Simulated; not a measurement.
# V_O (site 1) in Ba2ZrO4 (I4/mmm), charge −1

One charge state (−1) of a vacancy in Ba2ZrO4 (I4/mmm), run in a cell of 112 host atoms with 1 O taken out.

Main program and level: unnamed code; plane-wave PAW DFT, PBEsol, HSE06 and PBE0 form with 0.219 exact exchange; relaxation and single points of a defect supercell at fixed charge in a uniform background.

Most raw output is cut from this account.

In doubt: the hybrid run may have settled on a false gap or state (steps 4, 5), so the values of those runs are not to be relied on.

## (1) Set-up

The cell holds 111 atoms: 32 Ba, 16 Zr and 63 O. Its edges and angles: a = 11.800 Å, b = 11.800 Å, c = 13.325 Å, α = 90.0°, β = 90.0°, γ = 90.0°. It derives from Ba2ZrO4 (space group I4/mmm). Nearest the centre at fractional (0.375, 0.375, 0.500): Zr38 at 2.09 Å, Zr65 at 2.09 Å, Ba8 at 2.86 Å, Ba4 at 2.86 Å, Ba84 at 2.86 Å, Ba88 at 2.86 Å, O77 at 2.95 Å, O22 at 2.95 Å. The cell carries charge −1.

Screening for the image-charge correction: ε∞ = (4.51, 4.51, 4.67), ε0 = (59.14, 59.14, 21.23), computed on the host (DFPT, PBEsol).

The cell's shortest repeat is 11.8 Å.

The run is spin-polarised, with the moment locked to 1 μB.

## (2) Relaxing the atoms, PBEsol

Random displacements of about 0.08 Å break the site symmetry at the start, so that the relaxation can reach a distorted minimum if there is one. Forces are taken at the zone centre alone. The cell holds 1 electron more than the neutral one, with a uniform background that keeps it neutral on the whole. The electron count is odd, so at least one spin is unpaired; this run locks the moment at 1 μB.

Contents of qm1_M1.relax/input.yaml:

```yaml
crystal:
  lattice:
    - [4.17194428, 4.17194428, 0.0]
    - [-4.17194428, 4.17194428, 0.0]
    - [0.0, 0.0, 13.32458511]
  atoms:
    - { symbol: Ba, position: [0.0, 0.0, 0.647047] }
    - { symbol: Ba, position: [0.0, 0.5, 0.147047] }
    - { symbol: Ba, position: [0.5, 0.0, 0.147047] }
    - { symbol: Ba, position: [0.5, 0.5, 0.647047] }
    - { symbol: Ba, position: [0.0, 0.0, 0.352953] }
    - { symbol: Ba, position: [0.0, 0.5, 0.852953] }
    - { symbol: Ba, position: [0.5, 0.0, 0.852953] }
    - { symbol: Ba, position: [0.5, 0.5, 0.352953] }
[... 16 atom lines left out ...]
    - { symbol: O, position: [0.25, 0.25, 0.5] }
    - { symbol: O, position: [0.25, 0.75, 0.0] }
    - { symbol: O, position: [0.75, 0.25, 0.0] }
    - { symbol: O, position: [0.75, 0.75, 0.5] }
  supercell: [2, 2, 1]
  defects: [{ vacancy: 27 }]
total_charge: -1
basis:
  ecutwfc: 420
  xc_grid: 2
hamiltonian:
  xc: pbesol
kpoints:
  mp_grid: { grid: [1, 1, 1] }
magnetization:
  spin_polarized: true
  initial_magnetization: 1
  spin_locking: { lock_magnetization: hard }
scf:
  occupations: { method: fixed }
  max_iter: 80
output:
  forces: true
  charged_corrections:
    epsilon: [4.51, 4.51, 4.67]
    static_epsilon: [59.14, 59.14, 21.23]
    defect_position: [0.375, 0.375, 0.5]
relax:
  f_tol: 0.02
  max_steps: 60
  random_displacement: { amplitude: 0.08, seed: 3720 }
checkpoint:
  write: "../qm1_M1.relax.run"
  compress: false
  write_wavefunctions: true
  write_every: 100000
```

The run is started by

```sh
$ dft run input.yaml --threads 32 --pin off --max-ram 131891MiB --backend cuda --events-out ev --progress --plain --runs-dir out
```

Run time: 15 s. Hardware: 1 × NVIDIA GB200 with 32 threads of Arm Neoverse V2, shared host; peak memory 2.2 GiB; 51 s of CPU time.

Relaxation path:

```csv
step,energy less that of the first step (eV),largest force component (eV/Å)
1,0.0000,2.4818
2,-2.2841,0.8147
3,-3.3215,0.1345
4,-3.3468,0.0319
5,-3.3599,0.0328
6,-3.3621,0.0273
7,-3.3700,0.0431
8,-3.3713,0.0259
9,-3.3731,0.0046
```

The atoms that moved most (Å, from the sites as typed, ahead of the random displacement, the mean shift of all atoms taken out):

```csv
atom,dx,dy,dz,length
O16,0.158,0.022,0.008,0.160
O96,-0.158,-0.022,0.008,0.159
O20,-0.158,0.011,-0.008,0.159
O100,0.158,-0.011,-0.008,0.159
O45,0.006,0.157,-0.004,0.157
O74,-0.006,-0.157,-0.005,0.157
O70,0.009,0.156,0.005,0.156
O41,-0.009,-0.156,0.005,0.156
```

The largest force component ends at 0.0046 eV/Å, within the tolerance of 0.02 eV/Å. The energy fell by 3.37 eV, counted from the randomly displaced start.

The atoms nearest to the centre after the run:

```csv
atom,distance (Å)
Zr38,2.079
Zr65,2.088
Ba88,2.878
Ba8,2.880
Ba84,2.891
O42,2.892
Ba4,2.892
O69,2.897
O46,2.909
O50,2.910
O22,2.911
O73,2.916
O77,2.916
O23,2.917
```

## (3) Single point on the relaxed structure

This run also reports how far each state near the gap is spread, and the spin density at the nuclei.

Contents of qm1_M1.semi/input.yaml:

```yaml
crystal:
  checkpoint: "../qm1_M1.relax.run"
  host: checkpoint
total_charge: -1
basis:
  ecutwfc: 420
  xc_grid: 2
hamiltonian:
  xc: pbesol
kpoints:
  mp_grid: { grid: [1, 1, 1] }
magnetization:
  spin_polarized: true
  initial_magnetization: 1
  spin_locking: { lock_magnetization: hard }
scf:
  occupations: { method: fixed }
  max_iter: 80
output:
  forces: true
  charged_corrections:
    epsilon: [4.51, 4.51, 4.67]
    static_epsilon: [59.14, 59.14, 21.23]
    defect_position: [0.375, 0.375, 0.5]
  eigenvalues: true
  eigenstates: { localisation: true }
  efg: {}
checkpoint:
  read: "../qm1_M1.relax.run"
  write: "../qm1_M1.semi.run"
  compress: false
  write_wavefunctions: false
  write_every: 100000
```

Wall time 5.5 s (1 × NVIDIA GB200 with 32 threads); peak memory 2.7 GiB.

From eigenstates.tsv, first k-point; energies on the run's zero. The participation number counts the atoms that a state is spread over, of 111; bands count from 0.

```csv
spin,band,energy (eV),occupation,participation,largest share on,share
down,439,8.936,1.00,29.2,O83,0.05
down,440,8.983,1.00,30.8,O13,0.06
down,441,8.995,1.00,37.4,O47,0.04
down,442,9.008,1.00,35.7,O16,0.05
down,443,9.011,1.00,35.5,O68,0.04
down,444,11.783,1.00,9.9,Zr38,0.20
down,445,12.200,0.00,20.0,Zr37,0.08
down,446,12.253,0.00,21.1,Zr9,0.07
down,447,12.674,0.00,75.4,Ba33,0.02
down,448,12.882,0.00,55.9,Zr38,0.07
down,449,12.944,0.00,58.0,Zr37,0.04
up,440,8.985,1.00,30.8,O13,0.06
up,441,8.997,1.00,37.4,O47,0.04
up,442,9.010,1.00,35.8,O16,0.05
up,443,9.012,1.00,35.6,O68,0.04
up,444,11.774,1.00,9.9,Zr38,0.20
up,445,12.131,1.00,37.4,Zr9,0.05
up,446,12.138,0.00,36.0,Zr37,0.05
up,447,12.673,0.00,75.4,Ba33,0.02
up,448,12.869,0.00,56.1,Zr38,0.07
up,449,12.922,0.00,58.4,Zr37,0.04
up,450,12.928,0.00,62.2,Zr37,0.03
```

Under PBEsol at the zone centre alone, the highest filled state is spin up, spread over 37 of 111 atoms, and the lowest empty one, 0.01 eV above it, is spin up, spread over 36 of 111 atoms.

The largest moments in the atoms' spheres: Zr95 0.03, Zr9 0.03, Zr67 0.03, Zr36 0.03, Zr39 0.03, Zr64 0.03 μB.

Contact couplings A = (2/3) μ0 ge μB gN μN ρs / (2S h), for each element's most abundant magnetic isotope:

```csv
atom,isotope,distance from the centre (Å),contact spin density (e/Å³),A (MHz)
Zr95,91Zr,9.14,-0.139,8.6
Zr9,91Zr,9.14,-0.139,8.6
Zr92,91Zr,6.97,-0.139,8.6
Zr12,91Zr,6.97,-0.139,8.6
Zr36,91Zr,8.12,-0.138,8.6
Zr67,91Zr,8.13,-0.138,8.6
Zr39,91Zr,8.12,-0.138,8.5
Zr64,91Zr,8.13,-0.138,8.5
Zr37,91Zr,6.25,-0.0800,5.0
Zr66,91Zr,6.26,-0.0800,4.9
```

## (4) Single point on the relaxed structure, HSE06

Exact exchange opens the gap and lessens the self-interaction that spreads bound carriers; this run is a single point, since a relaxation would cost many times more. This run also reports how far each state near the gap is spread, and the spin density at the nuclei.

qm1_M1.hyb/input.yaml, as its differences from qm1_M1.semi/input.yaml of step 3:

```diff
@@ -8,3 +8,3 @@
 hamiltonian:
-  xc: pbesol
+  xc: hse06
 kpoints:
@@ -29,3 +29,3 @@
   read: "../qm1_M1.relax.run"
-  write: "../qm1_M1.semi.run"
+  write: "../qm1_M1.hyb.run"
   compress: false
```

Elapsed: 51 s, on 1 × NVIDIA GB200 with 32 threads; peak memory 4.3 GiB.

Under HSE06 at the zone centre alone the largest force component on this structure is 0.33 eV/Å, so it isn't at rest in these settings.

Under HSE06 at the zone centre alone, the highest filled state is spin up, spread over 21 of 111 atoms, and the lowest empty one, 0.07 eV above it, is spin up, spread over 20 of 111 atoms.

The largest moments in the atoms' spheres: Zr95 0.05, Zr9 0.05, Zr67 0.05, Zr36 0.05, Zr39 0.05, Zr64 0.05 μB.

Isotropic hyperfine couplings from the contact spin densities (Fermi contact term with core polarisation, no dipolar part), the largest:

```csv
atom,isotope,distance from the centre (Å),contact spin density (e/Å³),A (MHz)
Zr95,91Zr,9.14,-0.260,16.1
Zr9,91Zr,9.14,-0.260,16.1
Zr67,91Zr,8.13,-0.258,15.9
Zr36,91Zr,8.12,-0.258,15.9
Zr39,91Zr,8.12,-0.258,15.9
```

## (5) Single point on the relaxed structure, PBE0 form with 0.219 exact exchange

Exact exchange opens the gap and lessens the self-interaction that spreads bound carriers; this run is a single point, since a relaxation would cost many times more.

qm1_M1.hyb2/input.yaml, as its differences from qm1_M1.hyb/input.yaml of step 4:

```diff
@@ -8,3 +8,3 @@
 hamiltonian:
-  xc: hse06
+  xc: { preset: pbe0, exx: 0.219 }
 kpoints:
@@ -25,9 +25,7 @@
   eigenvalues: true
-  eigenstates: { localisation: true }
-  efg: {}
 checkpoint:
   read: "../qm1_M1.relax.run"
-  write: "../qm1_M1.hyb.run"
+  write: "../qm1_M1.hyb2.run"
   compress: false
-  write_wavefunctions: false
+  write_wavefunctions: true
   write_every: 100000
```

Run time: 48 s. Hardware: 1 × NVIDIA GB200 with 32 threads; peak memory 3.5 GiB; 2.1 min of CPU time.

Under PBE0 form with 0.219 exact exchange at the zone centre alone the largest force component on this structure is 0.36 eV/Å, so it isn't at rest in these settings. Filled and empty levels lie 0.58 eV apart, against 0.01 eV under PBEsol at the same k-points.

The largest moments in the atoms' spheres: Zr95 0.05, Zr9 0.05, Zr67 0.05, Zr36 0.05, Zr39 0.05, Zr64 0.05 μB.

From the caveats of place-levels on the PBE0 form with 0.219 exact exchange run of this state at the zone centre alone, each cut to its opening words:

- charge −1 (1 μB): how wide its charge is, is not read beside other atoms or cores, and a band state would take no correction
- charge −1 (1 μB): its only k-point is the zone centre, where a defect's energies can be off by tenths of an eV or more
- charge −1 (1 μB): its alignment with the host at atomic sites is doubtful: the mean over the far sites moves by -0.2338 eV from their farther parts to their nearer, more than [...]
- charge −1 (1 μB): the host's ions (past the first shell or, of a walk that freed a part, those that it held) aren't shown at rest: they stand up to 0.160 Å off their sites, 0.39 [...]
- charge −1 (1 μB): the far atoms show a dipole or second moment of the defect's charge, for which the correction takes or leaves out 0.051 eV: further moments aren't read, and [...]
- charge −1 (1 μB): its displacements don't fall off away from the defect: farther atoms stand 0.039 Å off the host's places
- charge −1 (1 μB): flagged: frontier gap under zero transfer term shift
- charge −1 (1 μB): flagged: gap may close across zone
- charge −1 (1 μB): flagged: stability check not made

## (6) Summary of results

| Property | Result |
| --- | --- |
| charge | −1 |
| total moment | 1.00 μB, locked in the input |
| energy gained in the first finished relaxation of this state as set up | 3.37 eV, from the randomly displaced start |
| largest displacement from the ideal sites (PBEsol) | 0.16 Å |
| atoms nearest to the centre (PBEsol) | Zr 2.08, Zr 2.09, Ba 2.88, Ba 2.88, Ba 2.89, O 2.89, Ba 2.89, O 2.90, O 2.91, O 2.91, O 2.91, O 2.92, O 2.92, O 2.92 Å |
| highest filled state at the first k-point (PBEsol, zone centre alone) | spin up, spread over 37 of 111 atoms |
| lowest empty state at the first k-point (PBEsol, zone centre alone) | 0.01 eV above it, spin up, spread over 36 of 111 atoms |
| largest moment in an atom's sphere (PBEsol, zone centre alone) | 0.03 μB on Zr95, 9.1 Å from the centre; 7 or more others come within a tenth of that |
| highest filled state at the first k-point (HSE06, zone centre alone) | spin up, spread over 21 of 111 atoms |
| lowest empty state at the first k-point (HSE06, zone centre alone) | 0.07 eV above it, spin up, spread over 20 of 111 atoms |
| largest moment in an atom's sphere (HSE06, zone centre alone) | 0.05 μB on Zr95, 9.1 Å from the centre; 7 or more others come within a tenth of that |
| largest moment in an atom's sphere (PBE0 form with 0.219 exact exchange, zone centre alone) | 0.05 μB on Zr95, 9.1 Å from the centre; 7 or more others come within a tenth of that |

At charge −1 the cell relaxes by 3.37 eV from its start (a figure that depends in part on that start) in its first finished relaxation; after the last one (PBEsol) atoms stand up to 0.16 Å from the ideal sites; at the first k-point (PBEsol, zone centre alone) the highest filled state is spread over 37 of 111 atoms and the lowest empty one lies 0.01 eV above it. place-levels (PBE0 form with 0.219 exact exchange) holds charge −1 at 1 μB, and puts (0/−1) at 4.58 eV above the valence top, with a gap of 5.03 eV. The energy fell by 3.373 eV from the randomly displaced start; against the sites as typed, O16 ends farthest off, by 0.16 Å, once the mean shift is taken out. Under PBEsol the spin or a carrier reads as spread out; as far as it is, those hyperfine couplings shrink as the cell grows and aren't those of a centre alone. Under HSE06 at the zone centre alone the largest force component on this structure is 0.33 eV/Å, so it isn't at rest in these settings. Under HSE06 the spin or a carrier reads as spread out; as far as it is, those hyperfine couplings shrink as the cell grows and aren't those of a centre alone. Keep in mind (PBEsol results): sampling at the zone centre alone can move energies of charged and open-shell states by tenths of an eV or more in cells of this size; the static dielectric constant is over ten times the electronic one, which points to a soft mode and may be far too large; PBEsol makes the gap too small and tends to spread out bound carriers; spin–orbit coupling, which can matter with heavy atoms, is left out.

[Logs are printed without paths, hosts, clocks, repeated set-up lines and the standing remarks that a program may print on its own settings, such as how far it seeks lower states.]

[Hosts, paths, dates, database ids (printed as entryN), source tags and the programs' standing remarks are cut or masked in the printed files.]

[A defect's name tells the site on which it was built; relaxed atoms can leave that site.]

[For some hosts the program warned that the k-mesh of the response run may be too coarse for force constants and the static dielectric constant; such warnings are not shown here.]
